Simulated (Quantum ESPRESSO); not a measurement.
# K (Im-3m): phonons against volume

Which modes of K drive its thermal expansion?

Experimental results on record:
- heat capacity C_P per formula unit 29.4 J/mol/K near room temperature (given in “High-Throughput Prediction of Finite-Temperature Properties using the Quasi-Harmonic Approximation”, 2016, arXiv:1603.06924)

Method: DFT PBE, scalar-relativistic, plane waves, GBRV ultrasoft pseudopotentials, in Quantum ESPRESSO 7.5.

The database entry behind the starting cell lists a temperature near 5 K, so it need not match the best structure at ambient conditions.

## 1. The starting structure

It takes space group Im-3m (No. 229, cubic). Conventional cell: a = 5.225 Å, b = 5.225 Å, c = 5.225 Å, α = 90.00°, β = 90.00°, γ = 90.00°. K has 8 K at 4.52 Å nearest.

## 2. Probe on a coarse mesh

Before spending time, one coarse run tells the gap and the pressure of the starting cell.

probe.in

```
&CONTROL
  calculation = 'scf'
  prefix      = 'x'
  outdir      = './tmp'
  pseudo_dir  = './pseudo'
  tprnfor     = .true.
  tstress     = .true.
  verbosity   = 'high'
/
&SYSTEM
  ibrav       = 0
  nat         = 1
  ntyp        = 1
  ecutwfc     = 40.0
  ecutrho     = 240.0
  occupations = 'smearing'
  smearing    = 'gaussian'
  degauss     = 0.01
/
&ELECTRONS
  conv_thr         = 1.0d-07
  mixing_beta      = 0.7
  electron_maxstep = 100
/
ATOMIC_SPECIES
 K      39.0983  K.upf
CELL_PARAMETERS angstrom
    -2.612500000    2.612500000    2.612500000
     2.612500000   -2.612500000    2.612500000
     2.612500000    2.612500000   -2.612500000
ATOMIC_POSITIONS crystal
 K      0.000000000   0.000000000   0.000000000
K_POINTS automatic
 6 6 6 0 0 0
```

Run with:

```sh
$ OMP_NUM_THREADS=1 mpirun -n 8 pw.x -nk 8 -in probe.in > probe.out
```

Output:

```text
Program PWSCF v.7.5

     This program is part of the open-source Quantum ESPRESSO suite
     for quantum simulation of materials; please cite
         "P. Giannozzi et al., J. Phys.:Condens. Matter 21 395502 (2009);
         "P. Giannozzi et al., J. Phys.:Condens. Matter 29 465901 (2017);
         "P. Giannozzi et al., J. Chem. Phys. 152 154105 (2020);
     in publications or presentations arising from this work. More details at

     Message from routine setup:
     using ibrav=0 with symmetry is DISCOURAGED, use correct ibrav instead

     G-vector sticks info
     --------------------
     sticks:   dense  smooth     PW     G-vecs:    dense   smooth      PW
     Sum        1315     875    307                30117    16415    3367

     Using Slab Decomposition

     bravais-lattice index     =            0
     lattice parameter (alat)  =       8.5510  a.u.
     unit-cell volume          =     481.3107 (a.u.)^3
     number of atoms/cell      =            1
     number of atomic types    =            1
     number of electrons       =         9.00
     number of Kohn-Sham states=            9
     kinetic-energy cutoff     =      40.0000  Ry
     charge density cutoff     =     240.0000  Ry
     scf convergence threshold =      1.0E-07
     mixing beta               =       0.7000
     number of iterations used =            8  plain     mixing
     Exchange-correlation=  SLA  PW   PBX  PBC
                           (   1   4   3   4   0   0   0)

     celldm(1)=   8.550978  celldm(2)=   0.000000  celldm(3)=   0.000000
     celldm(4)=   0.000000  celldm(5)=   0.000000  celldm(6)=   0.000000

     crystal axes: (cart. coord. in units of alat)
               a(1) = (  -0.577350   0.577350   0.577350 )
               a(2) = (   0.577350  -0.577350   0.577350 )
               a(3) = (   0.577350   0.577350  -0.577350 )

     reciprocal axes: (cart. coord. in units 2 pi/alat)
               b(1) = ( -0.000000  0.866025  0.866025 )
               b(2) = (  0.866025 -0.000000  0.866025 )
               b(3) = (  0.866025  0.866025  0.000000 )

     PseudoPot. # 1 for K  read from file:
     ./pseudo/K.upf
     Pseudo is Ultrasoft + core correction, Zval =  9.0
     Using radial grid of  841 points,  6 beta functions with:
                l(1) =   0
                l(2) =   0
                l(3) =   1
                l(4) =   1
                l(5) =   2
                l(6) =   2
     Q(r) pseudized with  6 coefficients,  rinner =    1.500   1.500   1.500
                                                       1.500   1.500

     atomic species   valence    mass     pseudopotential
     K                 9.00    39.09830     K ( 1.00)

     48 Sym. Ops., with inversion, found

                                    s                        frac. trans.

      isym =  1     identity

 cryst.   s( 1) = (     1          0          0      )
                  (     0          1          0      )
                  (     0          0          1      )

 cart.    s( 1) = (  1.0000000  0.0000000  0.0000000 )
                  (  0.0000000  1.0000000 -0.0000000 )
                  ( -0.0000000 -0.0000000  1.0000000 )

      isym =  2     180 deg rotation - cart. axis [0,0,1]

 cryst.   s( 2) = (     0          1          0      )
                  (     1          0          0      )
                  (    -1         -1         -1      )

 cart.    s( 2) = ( -1.0000000 -0.0000000  0.0000000 )
                  ( -0.0000000 -1.0000000 -0.0000000 )
                  (  0.0000000  0.0000000  1.0000000 )

      isym =  3     180 deg rotation - cart. axis [0,1,0]

 cryst.   s( 3) = (     0          0          1      )
                  (    -1         -1         -1      )
                  (     1          0          0      )

 cart.    s( 3) = ( -1.0000000  0.0000000 -0.0000000 )
                  ( -0.0000000  1.0000000  0.0000000 )
                  (  0.0000000 -0.0000000 -1.0000000 )

      isym =  4     180 deg rotation - cart. axis [1,0,0]

 cryst.   s( 4) = (    -1         -1         -1      )
                  (     0          0          1      )
                  (     0          1          0      )

 cart.    s( 4) = (  1.0000000 -0.0000000 -0.0000000 )
                  (  0.0000000 -1.0000000  0.0000000 )
                  ( -0.0000000  0.0000000 -1.0000000 )

      isym =  5     180 deg rotation - cart. axis [1,1,0]

 cryst.   s( 5) = (    -1          0          0      )
[...]
cart.    s( 5) = (  0.0000000  1.0000000 -0.0000000 )
[...]
isym =  6     180 deg rotation - cart. axis [1,-1,0]

 cryst.   s( 6) = (     0         -1          0      )
[...]
cart.    s( 6) = ( -0.0000000 -1.0000000 -0.0000000 )
[...]
isym =  7      90 deg rotation - cart. axis [0,0,-1]

 cryst.   s( 7) = (     1          1          1      )
[...]
cart.    s( 7) = ( -0.0000000  1.0000000  0.0000000 )
[...]
isym =  8      90 deg rotation - cart. axis [0,0,1]

 cryst.   s( 8) = (     0          0         -1      )
[...]
cart.    s( 8) = (  0.0000000 -1.0000000  0.0000000 )
[...]
isym =  9     180 deg rotation - cart. axis [1,0,1]

 cryst.   s( 9) = (    -1          0          0      )
[...]
cart.    s( 9) = (  0.0000000 -0.0000000  1.0000000 )
[...]
isym = 10     180 deg rotation - cart. axis [-1,0,1]

 cryst.   s(10) = (     0          0         -1      )
[...]
cart.    s(10) = (  0.0000000 -0.0000000 -1.0000000 )
[...]
isym = 11      90 deg rotation - cart. axis [0,1,0]

 cryst.   s(11) = (     1          1          1      )
[...]
cart.    s(11) = ( -0.0000000  0.0000000  1.0000000 )
[...]
isym = 12      90 deg rotation - cart. axis [0,-1,0]

 cryst.   s(12) = (     0         -1          0      )
[...]
cart.    s(12) = (  0.0000000  0.0000000 -1.0000000 )
[...]
isym = 13     180 deg rotation - cart. axis [0,1,1]

 cryst.   s(13) = (     1          1          1      )
[...]
cart.    s(13) = ( -1.0000000  0.0000000  0.0000000 )
[...]
isym = 14     180 deg rotation - cart. axis [0,1,-1]

 cryst.   s(14) = (    -1          0          0      )
[...]
cart.    s(14) = ( -1.0000000  0.0000000 -0.0000000 )
[...]
isym = 15      90 deg rotation - cart. axis [-1,0,0]

[...]
------------------
     ethr =  1.37E-09,  avg # of iterations =  4.2

     End of self-consistent calculation

          k = 0.0000 0.0000 0.0000 (  2093 PWs)   bands (ev):

   -30.1990 -13.6399 -13.6399 -13.6399  -0.2816   6.2456   6.2456   6.2457
     7.1654

     occupation numbers
     1.0000   1.0000   1.0000   1.0000   1.0000   0.0000   0.0000   0.0000
     0.0000

          k = 0.1443 0.1443 0.0000 (  2058 PWs)   bands (ev):

   -30.1978 -13.6583 -13.6455 -13.6392   0.0686   5.6110   5.8623   6.5265
     6.9192

     occupation numbers
     1.0000   1.0000   1.0000   1.0000   1.0000   0.0000   0.0000   0.0000
     0.0000

          k = 0.2887 0.2887 0.0000 (  2052 PWs)   bands (ev):

   -30.1954 -13.6958 -13.6579 -13.6391   1.0535   4.0944   5.3157   7.0146
     7.2290

     occupation numbers
     1.0000   1.0000   1.0000   1.0000   1.0000   0.0000   0.0000   0.0000
     0.0000

          k =-0.4330-0.4330 0.0000 (  2058 PWs)   bands (ev):

   -30.1942 -13.7142 -13.6643 -13.6394   2.3642   2.6214   5.1004   6.8488
     7.9520

     occupation numbers
     1.0000   1.0000   1.0000   1.0000   0.0000   0.0000   0.0000   0.0000
     0.0000

          k = 0.2887 0.1443 0.1443 (  2058 PWs)   bands (ev):

   -30.1960 -13.6838 -13.6533 -13.6436   0.7378   4.7704   5.1663   6.8002
     6.9142

     occupation numbers
     1.0000   1.0000   1.0000   1.0000   1.0000   0.0000   0.0000   0.0000
     0.0000

          k = 0.4330 0.2887 0.1443 (  2063 PWs)   bands (ev):

   -30.1942 -13.7050 -13.6681 -13.6452   1.9518   3.4422   4.6658   6.6498
     7.3091

     occupation numbers
     1.0000   1.0000   1.0000   1.0000   0.4377   0.0000   0.0000   0.0000
     0.0000

          k = 0.5774 0.2887 0.2887 (  2055 PWs)   bands (ev):

   -30.1936 -13.6906 -13.6906 -13.6489   3.1312   3.1312   3.5496   6.5592
     7.3269

     occupation numbers
     1.0000   1.0000   1.0000   1.0000   0.0000   0.0000   0.0000   0.0000
     0.0000

          k = 0.2887 0.2887 0.2887 (  2058 PWs)   bands (ev):

   -30.1947 -13.6983 -13.6560 -13.6560   1.6710   4.2009   4.2010   6.3668
     7.5438

     occupation numbers
     1.0000   1.0000   1.0000   1.0000   0.9971   0.0000   0.0000   0.0000
     0.0000

          k = 0.4330 0.4330 0.2887 (  2060 PWs)   bands (ev):

[...]
occupation numbers
[...]
k = 0.0000 0.0000 0.2887 (  2070 PWs)   bands (ev):

[...]
occupation numbers
[...]
k =-0.0000-0.1443 0.4330 (  2056 PWs)   bands (ev):

[...]
occupation numbers
[...]
k =-0.8660-0.2887-0.2887 (  2056 PWs)   bands (ev):

[...]
occupation numbers
[...]
k =-0.7217-0.1443-0.2887 (  2053 PWs)   bands (ev):

   -30.1928 -13.6997 -13.6827 -13.6588   2.4872   3.6281   4.3739   6.2116
     6.6966

     occupation numbers
     1.0000   1.0000   1.0000   1.0000   0.0000   0.0000   0.0000   0.0000
     0.0000

          k =-0.0000-0.0000 0.5774 (  2058 PWs)   bands (ev):

   -30.1924 -13.6893 -13.6789 -13.6789   2.2131   4.1294   5.3971   5.3971
     6.0276

     occupation numbers
     1.0000   1.0000   1.0000   1.0000   0.0020   0.0000   0.0000   0.0000
     0.0000

          k =-0.8660-0.1443-0.1443 (  2040 PWs)   bands (ev):

   -30.1914 -13.6980 -13.6856 -13.6801   3.2098   3.4342   4.9882   5.3832
     6.1693

     occupation numbers
     1.0000   1.0000   1.0000   1.0000   0.0000   0.0000   0.0000   0.0000
     0.0000

          k =-0.8660-0.8660-0.8660 (  1974 PWs)   bands (ev):

   -30.1905 -13.6916 -13.6916 -13.6916   3.5802   5.4739   5.4740   5.4740
     7.6239

     occupation numbers
     1.0000   1.0000   1.0000   1.0000   0.0000   0.0000   0.0000   0.0000
     0.0000

     the Fermi energy is     1.9367 ev

!    total energy              =     -56.98724728 Ry
     estimated scf accuracy    <          9.4E-09 Ry
     smearing contrib. (-TS)   =      -0.00124559 Ry
     internal energy E=F+TS    =     -56.98600169 Ry

     The total energy is F=E-TS. E is the sum of the following terms:
     one-electron contribution =     -37.15810830 Ry
     hartree contribution      =      18.99593112 Ry
     xc contribution           =      -8.96932653 Ry
     ewald contribution        =     -29.85449799 Ry

     convergence has been achieved in   8 iterations

     Forces acting on atoms (cartesian axes, Ry/au):

     atom    1 type  1   force =     0.00000000    0.00000000    0.00000000
     The non-local contrib.  to forces
     atom    1 type  1   force =    -0.00000000   -0.00000000    0.00000000
     The ionic contribution  to forces
     atom    1 type  1   force =    -0.00000000   -0.00000000   -0.00000000
     The local contribution  to forces
     atom    1 type  1   force =     0.00000000    0.00000000    0.00000000
     The core correction contribution to forces
     atom    1 type  1   force =     0.00000000    0.00000000    0.00000000
     The Hubbard contrib.    to forces
     atom    1 type  1   force =     0.00000000    0.00000000    0.00000000
     The SCF correction term to forces
     atom    1 type  1   force =     0.00000000   -0.00000000   -0.00000000

     Total force =     0.000000     Total SCF correction =     0.000000

     Computing stress (Cartesian axis) and pressure

          total   stress  (Ry/bohr**3)                   (kbar)     P=       -4.11
  -0.00002795   0.00000000   0.00000000           -4.11        0.00        0.00
   0.00000000  -0.00002795   0.00000000            0.00       -4.11        0.00
   0.00000000   0.00000000  -0.00002795            0.00        0.00       -4.11

     kinetic stress (kbar)   3744.61     -0.00     -0.00
                               -0.00   3744.61     -0.00
                               -0.00     -0.00   3744.61

     local   stress (kbar)  -3871.21     -0.00     -0.00
                               -0.00  -3871.21      0.00
                               -0.00      0.00  -3871.21

     nonloc. stress (kbar)   2089.68     -0.00     -0.00
                               -0.00   2089.68     -0.00
                               -0.00     -0.00   2089.68

     hartree stress (kbar)   1935.27      0.00      0.00
                                0.00   1935.27     -0.00
                                0.00     -0.00   1935.27

     exc-cor stress (kbar)   -733.67     -0.00     -0.00
                               -0.00   -733.67     -0.00
                               -0.00     -0.00   -733.67

     corecor stress (kbar)   -127.28     -0.00      0.00
                               -0.00   -127.28      0.00
                                0.00      0.00   -127.28

     ewald   stress (kbar)  -3041.52     -0.00      0.00
                               -0.00  -3041.52      0.00
                                0.00      0.00  -3041.52

     hubbard stress (kbar)      0.00      0.00      0.00
                                0.00      0.00      0.00
                                0.00      0.00      0.00

     DFT-D   stress (kbar)      0.00      0.00      0.00
[...]
XDM     stress (kbar)      0.00      0.00      0.00
[...]
dft-nl  stress (kbar)      0.00      0.00      0.00
                                0.00      0.00      0.00
                                0.00      0.00      0.00

     TS-vdW  stress (kbar)      0.00      0.00      0.00
                                0.00      0.00      0.00
                                0.00      0.00      0.00

     MDB     stress (kbar)      0.00      0.00      0.00
                                0.00      0.00      0.00
                                0.00      0.00      0.00

     3D-RISM stress (kbar)      0.00      0.00      0.00
                                0.00      0.00      0.00
                                0.00      0.00      0.00

     Writing all to output data dir ./tmp/x.save/ :
     XML data file, charge density, pseudopotentials, collected wavefunctions

   JOB DONE.
```

It took 2.1 s on 8 MPI ranks of Arm Neoverse V2, shared host.

Numbers from this step:

| Property | Result |
| --- | --- |
| volume per atom | 71.32 Å³ |
| pressure | -0.4110 GPa |
| gap on the k-mesh | 0 eV |

The start is under -0.41 GPa at this level and looks like a metal on this mesh.

(Continued in part 2 of 6.)

[Logs are printed without paths, hosts, clocks, repeated set-up lines and the standing remarks that a program may print on its own settings, such as how far it seeks lower states.]

[Hosts, paths, dates, database ids (printed as entryN), source tags and the programs' standing remarks are cut or masked in the printed files.]

[A step with changed settings may run another functional than the one named; its input shows which.]

[Pressures of single members of a volume series are the stress at the run's cutoff; with an incomplete basis they can lie off −dE/dV of the same runs, and they are not shown converged.]
